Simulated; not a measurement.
# The vacancy V_N (site 1) in Al2GaN3 (Cm) at charge +2, part 2 of 2

Wanted: the geometry of V_N (site 1) at charge +2 in Al2GaN3 (Cm), and the states that it brings. We take a cell of 24 host atoms with 1 N taken out.

Plane-wave PAW DFT, LDA; relaxation and single points of a defect supercell at fixed charge in a uniform background.

So far: The structure; Relaxation, LDA.

## 3. Levels and charges at this geometry

Level of this step: plane-wave PAW DFT, LDA; single point of a charged defect supercell on the structure relaxed with LDA; PAW set soft_1.

The relaxed structure is kept and the sampling changed to a 2×2×2 shifted mesh. This run also reports how far each state near the gap is spread, and the spin density at the nuclei.

The sampling is now a 2×2×2 shifted mesh.

qp2_M1.point/input.yaml reads:

```yaml
crystal:
  checkpoint: "../qp2_M1.relax.run"
  host: checkpoint
total_charge: 2
basis:
  ecutwfc: 420
  xc_grid: 2
hamiltonian:
  xc: lda
  pseudopotentials: { kind: paw, paw: { folder: soft_1 }, xc_functional: pbe }
kpoints:
  mp_grid: { grid: [2, 2, 2], shift: [0.5, 0.5, 0.5] }
magnetization:
  spin_polarized: true
  initial_magnetization: 1
  spin_locking: { lock_magnetization: hard }
scf:
  occupations: { method: fermi_dirac, width: 0.01 }
  max_iter: 60
output:
  forces: true
  eigenvalues: true
  charged_corrections:
    epsilon: [[4.98, 0.0, -0.08], [0.0, 4.83, 0.0], [-0.08, 0.0, 4.87]]
    static_epsilon: [[9.47, 0.0, -0.51], [0.0, 8.52, 0.0], [-0.51, 0.0, 8.8]]
    defect_position: [0.409165, 0.636662, 0.515055]
  eigenstates: { localisation: true }
  populations: true
  efg: {}
  band_densities: [{ bands: [v1, v1] }, { bands: [c1, c1] }]
  write_density: true
  write_potential: true
  volumetric_format: npy
checkpoint:
  write: "../qp2_M1.point.run"
  compress: false
  write_wavefunctions: false
  write_every: 100000
```

The run is started by

```console
dft run input.yaml --threads 8 --pin off --max-ram 15073MiB --backend cpu --events-out ev --progress --plain --runs-dir out
```

Numbers of over 12 decimals in the logs are rounded to 6 here.

The log of the run:

```text
[...]
crystal.checkpoint: the structure is that of <dir>, a `relax` run, at its step 7: its result, under lda at a charge of 2 e; 23 atoms read, 0 with a starting moment; no density is read with it (checkpoint.read); crystal.structure_sha256 for this input is
[...]
Crystal: 23 atoms, lattice volume = 251.943 Å³
Basis set: ecut = 420 eV, 4951 PW (Γ), exchange–correlation on 90×80×100 points (8 copies of the dense FFT grid, shifted against one another)
Bands: 88, of which v1, the nominal top of the filled ones, is band 65 counted from 1 (64 counted from 0)
Symmetry: 1 space group operations
[...]
k-points: 4 of 8 (time reversal used)
[...]
Starting moments: Σ|m| = 1 μB on 23 of 23 sites
[...]
SCF iter   1: F=—  HF=-23110.143241 eV  |F-HF|=—  |Δ(HF+E_count)|=         —  Δρ=8.20e-2 (↑7.71e-2 ↓8.20e-2)  dr2=6.70e1  dr2_m=6.15e-2  M=1.000 μB ∫|m|=1.009 μB  β_m=0.30  ethr=3.10e-3  ⟨swp⟩=5.2  Hψ=2612  notcnv=0  defer=60
[...]
SCF iter  11: F=-23086.606633 eV  HF=-23086.606633 eV  |F-HF|=2.40e-8  |Δ(HF+E_count)|=   9.43e-9  Δρ=1.78e-6 (↑1.70e-6 ↓1.78e-6)  dr2=3.07e-8  dr2_m=4.33e-11  M=1.000 μB ∫|m|=1.007 μB  ethr=7.75e-11  ⟨swp⟩=17.8  Hψ=5361  notcnv=0
SCF 1 converged in 11 iterations: F = -23086.606633 eV  dr2 = 3.07e-8
[...]
SCF converged after 11 iterations
[...]
Magnetization: 1.0000 μB (65.0000 up, 64.0000 down)
Absolute magnetization: 1.0073 μB (∫|ρ↑−ρ↓|, with the PAW one-centre terms)
[...]
Per-site moments (μB) at R_I (Å): [(0.00618442, 0.748471), (0.00931319, 0.753217), (0.013674, 0.754660), [... 20 left out ...]
Free energy (F): -23086.606633 eV
[...]
Internal energy: -23086.606633 eV  (E = F + TS)
E sigma→0 (E₀):  -23086.606633 eV
Fermi energy:    8.423513 (↑ 9.829142, ↓ 8.034221) eV
[...]
--- Forces (eV/Å), atoms counted from 1 ---
  atom   1  Al    -0.04770130    -0.02955723    -0.06033630
  atom   2  Al    -0.07544694    -0.03426369     0.01093557
  atom   3  Al    -0.06837922     0.02425356     0.07315160
  [... 3 atoms left out ...]
  atom   7  N      0.07862546    -0.00225950     0.01109196
  [... 1 atom left out ...]
  atom   9  N      0.03863786     0.07860606     0.00134227
  atom  10  N     -0.02681219    -0.06450436    -0.01166902
  atom  11  N      0.10400834    -0.08680328    -0.04597957
  [... 2 atoms left out ...]
  atom  14  Al     0.00553630    -0.08236258    -0.00038212
  [... 7 atoms left out ...]
  atom  22  N     -0.02119255     0.03926534    -0.00628182
  atom  23  N      0.01766990    -0.09958666     0.03811530
  max |Σ_I F_I| component: 2.80e-5 eV/Å
--- PAW observables at the nuclei: V_zz in 10²¹ V/m², potentials from the cell's mean, atoms counted from 1 ---
  atom   1  Al V_zz =    +8.717370   η = 0.1088   by run symmetry: allowed
            electrostatic potential = -1232.168786 V   contact ρ = 10027.628999 e/Å³   contact ρ_s (e/Å³): all electrons +0.036731, valence +0.053074
  atom   2  Al V_zz =    +7.982082   η = 0.0465   by run symmetry: allowed
[...]
atom   3  Al V_zz =    +7.351504   η = 0.0473   by run symmetry: allowed
[...]
atom   7  N  V_zz =    -1.121982   η = 0.9615   by run symmetry: allowed
[...]
atom   9  N  V_zz =    -1.283052   η = 0.6010   by run symmetry: allowed
[...]
atom  10  N  V_zz =    +1.807248   η = 0.7625   by run symmetry: allowed
[...]
atom  11  N  V_zz =    -1.216308   η = 0.8523   by run symmetry: allowed
[...]
atom  14  Al V_zz =    +6.292454   η = 0.1996   by run symmetry: allowed
[...]
atom  22  N  V_zz =    +1.253238   η = 0.7643   by run symmetry: allowed
[...]
atom  23  N  V_zz =    -1.335477   η = 0.8477   by run symmetry: allowed
[...]
F Makov-Payne    = n/a  (the rows are of the electrons' constant alone; dft place-levels tells what screens the charge)
[...]
--- Band table (eV; the first three rows and the last of 8) ---
[...]
[... further k-points left out ...]
--- Löwdin populations: 23 sites ---
  site symbol       q [e]    m [muB]
     0     Al      1.9114     0.1022
     1     Al      1.9269     0.1384
     2     Al      1.9415     0.1729
  [... 3 atoms left out ...]
     6      N      5.8918     0.0336
  [... 1 atom left out ...]
     8      N      5.7715     0.0284
     9      N      5.8365     0.0286
    10      N      5.8995     0.0279
  [... 2 atoms left out ...]
    13     Al      1.9711     0.2139
  [... 7 atoms left out ...]
    21      N      5.8320     0.0408
    22      N      5.8895     0.0347
  spilling = 0.004206 (of n_electrons = 129.000000)
--- Band densities, each state counted as filled ---
  window                                       electrons  max residual (eV)  cut levels
  bands: [v1, v1]                    1.000000 + 1.000000             1.2e-4           0
  bands: [c1, c1]                    1.000000 + 1.000000             2.4e-4           0
```

The job ended after 6.2 s (8 threads of Arm Neoverse V2, shared host; peak memory 1 GiB).

Under LDA at a 2×2×2 shifted mesh the largest force component on this structure is 0.13 eV/Å, so it isn't at rest in these settings.

States next to the filling edge at the first k-point, on the run's own zero (eigenstates.tsv). The participation number counts the atoms that a state is spread over, of 23; bands count from 0.

| spin | band | energy (eV) | occupation | participation | largest share on | share |
| --- | --- | --- | --- | --- | --- | --- |
| down | 58 | 6.627 | 1.00 | 12.9 | N8 | 0.16 |
| down | 59 | 6.693 | 1.00 | 10.2 | N11 | 0.17 |
| down | 60 | 6.834 | 1.00 | 11.0 | N9 | 0.17 |
| down | 61 | 6.902 | 1.00 | 10.0 | N21 | 0.22 |
| down | 62 | 7.093 | 1.00 | 10.0 | N21 | 0.21 |
| down | 63 | 7.177 | 1.00 | 13.1 | N21 | 0.17 |
| down | 64 | 8.806 | 0.00 | 9.6 | Al14 | 0.19 |
| down | 65 | 11.835 | 0.00 | 11.7 | Al3 | 0.17 |
| down | 66 | 12.196 | 0.00 | 12.6 | Al2 | 0.17 |
| down | 67 | 12.492 | 0.00 | 11.6 | Al14 | 0.19 |
| down | 68 | 12.768 | 0.00 | 18.6 | Al2 | 0.09 |
| up | 59 | 6.651 | 1.00 | 10.4 | N11 | 0.17 |
| up | 60 | 6.804 | 1.00 | 10.7 | N9 | 0.18 |
| up | 61 | 6.871 | 1.00 | 9.7 | N21 | 0.23 |
| up | 62 | 7.066 | 1.00 | 9.7 | N21 | 0.22 |
| up | 63 | 7.136 | 1.00 | 13.0 | N21 | 0.17 |
| up | 64 | 8.169 | 1.00 | 10.5 | Al14 | 0.18 |
| up | 65 | 11.489 | 0.00 | 10.1 | Al3 | 0.19 |
| up | 66 | 11.862 | 0.00 | 11.0 | Al2 | 0.20 |
| up | 67 | 12.134 | 0.00 | 10.1 | Al14 | 0.20 |
| up | 68 | 12.662 | 0.00 | 19.4 | Al2 | 0.08 |
| up | 69 | 13.182 | 0.00 | 21.7 | Ga17 | 0.07 |

Under LDA at the first k-point of a 2×2×2 shifted mesh, the highest filled state is spin up, spread over 10 of 23 atoms, and the lowest empty one, 0.64 eV above it, is spin down, spread over 10 of 23 atoms.

Löwdin populations of the atoms near the centre, and their excess over far atoms of the same element, which can also hold differences between inequivalent host sites (the log counts sites from 0):

```
atom  distance from the centre (Å)  electrons  excess
Al14                          2.00      1.971   0.099
 Al3                          2.06      1.942   0.069
 Al2                          2.12      1.927   0.055
 Al1                          2.20      1.911   0.039
 N23                          3.05      5.890   0.043
 N22                          3.07      5.832  -0.015
  N9                          3.08      5.772  -0.075
 N11                          3.09      5.900   0.053
```

The atoms' spheres hold 0.29 of the 1 μB, none over 0.03 μB.

Isotropic hyperfine couplings from the contact spin densities (Fermi contact term with core polarisation, no dipolar part), the largest:

```
atom  isotope  distance from the centre (Å)  contact spin density (e/Å³)  A (MHz)
Al14     27Al                          2.00                        0.706    121.9
 Al3     27Al                          2.06                        0.395     68.3
 Ga6     69Ga                          3.14                        0.305     48.7
Al15     27Al                          4.75                        0.161     27.7
 Al2     27Al                          2.12                        0.154     26.7
 Al4     27Al                          3.64                       0.0418      7.2
 Al1     27Al                          2.20                       0.0367      6.3
Ga17     69Ga                          3.64                      -0.0366     -5.8
Al13     27Al                          3.64                       0.0330      5.7
 N20      14N                          3.10                       0.0874      4.2
```

Spin density in the bc plane at fractional x = 0.409, through the centre, with atoms of Al and N within 0.45 Å of it.

Values in e/Å³, 19 rows by 16 columns, each cell a mean:
```
0.000 0.000 0.000 0.000 0.000 0.000 0.002 0.009 0.025 0.011 0.001 0.001 0.001 0.001 0.001 0.000
0.000 0.000 0.000 0.000 0.000 0.000 0.001 0.005 0.015 0.016 0.007 0.003 0.001 0.001 0.001 0.001
0.001 0.000 0.000 0.000 0.000 0.000 0.001 0.007 0.033 0.026 0.007 0.002 0.000 0.000 0.001 0.001
0.000 0.000 0.000 0.000 0.000 0.001 0.002 0.005 0.009 0.004 0.001 0.001 0.001 0.000 0.000 0.001
0.000 0.000 0.000 0.000 0.001 0.001 0.001 0.001 0.001 0.004 0.010 0.014 0.011 0.007 0.003 0.000
0.000 0.000 0.000 0.001 0.001 0.001 0.000 0.002 0.007 0.017 0.032 0.040 0.034 0.019 0.008 0.002
0.000 0.000 0.001 0.002 0.002 0.000 0.002 0.008 0.020 0.035 0.049 0.053 0.042 0.025 0.011 0.003
0.001 0.001 0.002 0.003 0.001 0.001 0.007 0.019 0.037 0.052 0.060 0.056 0.042 0.026 0.012 0.004
0.001 0.001 0.002 0.002 0.001 0.004 0.015 0.034 0.054 0.065 0.065 0.056 0.042 0.028 0.014 0.005
0.001 0.001 0.001 0.001 0.001 0.007 0.023 0.046 0.063 0.068 0.062 0.053 0.042 0.030 0.015 0.004
0.000 0.001 0.000 0.000 0.002 0.009 0.025 0.043 0.055 0.056 0.051 0.045 0.037 0.026 0.010 0.001
0.001 0.001 0.000 0.000 0.001 0.007 0.017 0.029 0.035 0.035 0.033 0.030 0.024 0.012 0.002 0.000
0.001 0.000 0.000 0.000 0.000 0.002 0.007 0.013 0.016 0.017 0.016 0.013 0.009 0.002 0.000 0.001
0.001 0.000 0.000 0.000 0.000 0.000 0.001 0.004 0.005 0.006 0.005 0.003 0.001 0.000 0.001 0.001
0.000 0.000 0.000 0.001 0.001 0.001 0.000 0.000 0.001 0.001 0.001 0.000 0.000 0.000 0.001 0.000
0.000 0.000 0.000 0.001 0.001 0.001 0.000 0.000 0.000 0.000 0.000 0.000 0.000 0.000 0.000 0.000
0.000 0.000 0.000 0.000 0.001 0.000 0.000 0.000 0.001 0.001 0.001 0.000 0.000 0.000 0.000 0.000
0.000 0.000 0.000 0.000 0.000 0.000 0.001 0.002 0.003 0.003 0.001 0.000 0.000 0.000 0.000 0.000
0.000 0.000 0.000 0.000 0.000 0.000 0.002 0.005 0.009 0.007 0.002 0.000 0.000 0.000 0.000 0.000
```
Columns run along b (5.9 Å), rows up along c (7.4 Å). Atoms in or near the plane, at fractional coordinates: Al at (0.93, 0.37), Al at (0.79, 0.81), N at (0.52, 0.90).

Valence density in the bc plane at fractional x = 0.409, through the centre, with atoms of Al and N within 0.45 Å of it. It is the smooth field of the valence electrons, not physical close to the nuclei.

Values in e/Å³, 19 rows by 16 columns, each cell a mean:
```
0.2 0.2 0.1 0.1 0.1 0.1 0.4 1.1 2.4 2.4 1.2 0.4 0.2 0.1 0.1 0.2
0.3 0.3 0.2 0.1 0.1 0.2 0.7 2.2 3.4 3.3 1.6 0.5 0.2 0.1 0.2 0.3
0.4 0.3 0.2 0.2 0.2 0.4 0.8 1.9 2.8 2.2 1.0 0.4 0.1 0.1 0.3 0.4
0.3 0.2 0.2 0.4 0.6 0.5 0.6 0.8 1.0 0.8 0.4 0.2 0.1 0.1 0.3 0.3
0.2 0.2 0.4 0.9 1.3 0.7 0.4 0.3 0.3 0.3 0.2 0.1 0.1 0.1 0.2 0.2
0.1 0.2 0.5 1.0 1.1 0.5 0.2 0.1 0.1 0.1 0.1 0.1 0.1 0.1 0.1 0.1
0.1 0.3 0.6 0.7 0.6 0.3 0.1 0.1 0.1 0.1 0.1 0.1 0.1 0.1 0.1 0.1
0.2 0.4 0.7 0.7 0.4 0.2 0.1 0.1 0.1 0.1 0.1 0.1 0.1 0.1 0.1 0.1
0.3 0.5 0.6 0.5 0.3 0.2 0.1 0.1 0.1 0.1 0.1 0.1 0.1 0.1 0.1 0.1
0.3 0.4 0.4 0.3 0.2 0.1 0.1 0.1 0.1 0.1 0.1 0.1 0.1 0.1 0.1 0.2
0.2 0.2 0.2 0.1 0.1 0.1 0.1 0.1 0.1 0.1 0.1 0.1 0.1 0.1 0.1 0.1
0.2 0.2 0.1 0.1 0.1 0.1 0.1 0.1 0.1 0.1 0.1 0.1 0.1 0.1 0.1 0.1
0.2 0.1 0.1 0.1 0.1 0.1 0.1 0.1 0.1 0.0 0.1 0.1 0.1 0.2 0.2 0.2
0.2 0.2 0.2 0.2 0.2 0.2 0.1 0.1 0.0 0.0 0.1 0.1 0.1 0.2 0.3 0.3
0.2 0.2 0.3 0.4 0.4 0.3 0.1 0.1 0.0 0.0 0.1 0.1 0.1 0.2 0.3 0.3
0.2 0.2 0.4 0.5 0.5 0.3 0.1 0.1 0.1 0.1 0.1 0.1 0.1 0.1 0.2 0.2
0.1 0.2 0.3 0.4 0.4 0.2 0.1 0.1 0.1 0.1 0.1 0.1 0.1 0.1 0.1 0.1
0.1 0.2 0.2 0.2 0.2 0.1 0.1 0.2 0.2 0.3 0.2 0.1 0.1 0.1 0.1 0.1
0.1 0.2 0.2 0.1 0.1 0.1 0.2 0.4 0.7 0.8 0.5 0.2 0.1 0.1 0.1 0.1
```
Columns run along b (5.9 Å), rows up along c (7.4 Å). Atoms in or near the plane, at fractional coordinates: Al at (0.93, 0.37), Al at (0.79, 0.81), N at (0.52, 0.90).

Electrostatic potential energy in the bc plane at fractional x = 0.409, through the centre, with atoms of Al and N within 0.45 Å of it. With pseudopotentials it is smooth inside the atoms' cores, unlike the true potential.

Ten even steps from '0' (-10 eV) to '9' (12 eV), each cell a mean:
```
9999999400387678
9999997000142137
8998676000325515
8974446656249716
9845745897214237
9746646998521379
9854468998777899
9876789999999999
8888999999999988
6889998899998654
2799988899986211
1689988899974143
2799999999973142
6888999999985223
8877799999998767
8534689999999999
7323689999999998
7435799999999998
8778999866899988
```
Columns run along b (5.9 Å; values clipped at the 3rd and 97th percentile), rows up along c (7.4 Å). Atoms in or near the plane, at fractional coordinates: Al at (0.93, 0.37), Al at (0.79, 0.81), N at (0.52, 0.90).

## 4. A series in k-mesh

qp2_M1.s0/input.yaml reads:

```yaml
crystal:
  checkpoint: "../qp2_M1.relax.run"
  host: checkpoint
total_charge: 2
basis:
  ecutwfc: 420
  xc_grid: 2
hamiltonian:
  xc: lda
  pseudopotentials: { kind: paw, paw: { folder: soft_1 }, xc_functional: pbe }
kpoints:
  mp_grid: { grid: [1, 1, 1] }
magnetization:
  spin_polarized: true
  initial_magnetization: 1
  spin_locking: { lock_magnetization: hard }
scf:
  occupations: { method: fermi_dirac, width: 0.01 }
  max_iter: 60
output:
  forces: true
  eigenvalues: true
  charged_corrections:
    epsilon: [[4.98, 0.0, -0.08], [0.0, 4.83, 0.0], [-0.08, 0.0, 4.87]]
    static_epsilon: [[9.47, 0.0, -0.51], [0.0, 8.52, 0.0], [-0.51, 0.0, 8.8]]
    defect_position: [0.409165, 0.636662, 0.515055]
checkpoint:
  write: "../qp2_M1.s0.run"
  compress: false
  write_wavefunctions: false
  write_every: 100000
```

Single points on the same structure, on Arm Neoverse V2, shared host:

| setting | threads | energy less the last (eV) | largest force (eV/Å) | SCF cycles | time | peak memory (GiB) |
| --- | --- | --- | --- | --- | --- | --- |
| 1x1x1 Gamma | 8 | 3.4741 | 0.894 | 12 | 1.2 s | 0.41 |
| 1x1x1 quarter point | 8 | -0.0490 | 0.008 | 11 | 1.7 s | 0.49 |
| 1x1x1 zone corner | 8 | -2.8885 | 0.515 | 11 | 1.2 s | 0.47 |
| 2x2x2 Gamma | 8 | 0.1203 | 0.171 | 11 | 3.8 s | 1.1 |
| 3x3x3 Gamma | 8 | 0.0000 | 0.148 | 11 | 13 s | 1.3 |

From the caveats of place-levels on the LDA run of this state at a 2×2×2 shifted mesh, each cut to its opening words:

- charge +2 (1 μB): it parts from the run at its places by a charge that spreads by about 1.2 Å along one vector (1 Å or more is wide), by its potential at epsilon [[4.98, 0, [...]
- charge +2 (1 μB): its alignment with the host at atomic sites is doubtful: the mean over the far sites moves by +0.0977 eV from their farther parts to their nearer, more than [...]
- charge +2 (1 μB): its displacements don't fall off away from the defect: farther atoms stand 0.023 Å off the host's places

## 5. What came out

| Item | Value |
| --- | --- |
| charge | +2 |
| total moment | 1.00 μB, locked in the input |
| energy gained in the first finished relaxation of this state as set up | 1.51 eV, from the randomly displaced start |
| largest displacement from the ideal sites | 0.30 Å |
| atoms nearest to the centre | Al 2.00, Al 2.06, Al 2.12, Al 2.20, N 3.05, N 3.07, N 3.08, N 3.09, N 3.09, N 3.10, N 3.10, N 3.11, N 3.11, N 3.12 Å |
| highest filled state at the first k-point | spin up, spread over 10 of 23 atoms |
| lowest empty state at the first k-point | 0.64 eV above it, spin down, spread over 10 of 23 atoms |

At charge +2 the cell relaxes by 1.51 eV from its start (a figure that depends in part on that start) in its first finished relaxation; after the last one (LDA) atoms stand up to 0.30 Å from the ideal sites; at the first k-point the highest filled state is spread over 10 of 23 atoms and the lowest empty one lies 0.64 eV above it. place-levels (LDA) holds charge +2 at 1 μB, and puts (+2/+1) at -0.27 eV above the valence top, with a gap of 3.54 eV. The energy fell by 1.512 eV from the randomly displaced start; against the sites as typed, Al1 ends farthest off, by 0.30 Å, once the mean shift is taken out. Against a neutral run at the same places, place-levels reads the difference in charge as wide (1.19 Å where it is widest against the cell, wide from 0.95 Å); the carrier so read can be that of either run. Under LDA the spin or a carrier reads as spread out; as far as it is, those hyperfine couplings shrink as the cell grows and aren't those of a centre alone. Keep in mind: the images are only 5.9 Å apart; LDA makes the gap too small and tends to spread out bound carriers; force components of up to 0.13 eV/Å remain in a run at the final settings.

[Logs are printed without paths, hosts, clocks, repeated set-up lines and the standing remarks that a program may print on its own settings, such as how far it seeks lower states.]

[Hosts, paths, dates, database ids (printed as entryN), source tags and the programs' standing remarks are cut or masked in the printed files.]

[A defect's name tells the site on which it was built; relaxed atoms can leave that site.]

[For some hosts the program warned that the k-mesh of the response run may be too coarse for force constants and the static dielectric constant; such warnings are not shown here.]
